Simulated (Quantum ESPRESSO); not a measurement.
```
! title: Angle-resolved view of monolayer T-PtS2
! method: DFT, PBEsol, plane waves, ultrasoft GBRV pseudopotentials, scalar-relativistic
! program: Quantum ESPRESSO 7.5
! settings of one run: cutoff 544.2 eV, 12×12×1 k-mesh, fd occupations, smearing width 0.02 eV, gbrv-pbesol-1.5, 22 bands, spectral half width 0.1 eV, supercell matrix ([1, 0, 0], [0, 1, 0], [0, 0, 1]), primitive lattice ([3.5432, 0.0, 0.0], [-1.7716, 3.0685, 0.0], [0.0, 0.0, 17.287617]) Å, weights of the smooth orbitals' plane-wave coefficients, renormalised
! notes: Spin–orbit coupling is left out, which matters for the heavy atoms here. The affinity uses the Kohn–Sham gap, which is too small, so the true affinity is lower and the true ionisation potential usually higher.
! ionisation potential: 6.34 eV
! electron affinity (Kohn–Sham): 4.57 eV
CELL_PARAMETERS angstrom
3.54320 0.00000 0.00000
-1.77160 3.06850 0.00000
0.00000 0.00000 17.28762
ATOMIC_POSITIONS crystal
S 0.33333 0.66667 0.56986
Pt 0.00000 0.00000 0.50000
S 0.66667 0.33333 0.43014
```

Wall times in the study that this comes from, which may hold more runs than are used here (PtS2, 3 atoms, cutoff 544.2 eV), on shared hosts:

| program | run | level | k-mesh | hardware | wall time |
| --- | --- | --- | --- | --- | --- |
| Quantum ESPRESSO's pw.x | relaxation of atoms | PBEsol+D3(BJ) | 6×6×1 | 4 MPI ranks of Intel Xeon Platinum 8375C at 2.90GHz (Ice Lake) | 57 s |
| Quantum ESPRESSO's pw.x | SCF | PBEsol | 12×12×1 | 4 MPI ranks of Intel Xeon Platinum 8375C at 2.90GHz (Ice Lake) | 26 s |
| Quantum ESPRESSO's pp.x and average.x | post-processing | PBEsol | 12×12×1 | 1 thread of Intel Xeon Platinum 8375C at 2.90GHz (Ice Lake) | 3.1 s |
| Quantum ESPRESSO's pw.x | bands at fixed density | PBEsol | – | 4 MPI ranks of Intel Xeon Platinum 8375C at 2.90GHz (Ice Lake) | 28 s |

Each time is that of one step. Some steps read the files of earlier runs, which need not all be listed here.

[Logs are printed without paths, hosts, clocks, repeated set-up lines and the standing remarks that a program may print on its own settings, such as how far it seeks lower states.]

[Hosts, paths, dates, database ids (printed as entryN), source tags and the programs' standing remarks are cut or masked in the printed files.]

[Maps of the electrostatic potential energy from the unnamed code leave out the sawtooth potential of an applied field or a dipole correction, so their vacuum need not be flat; work functions include it.]
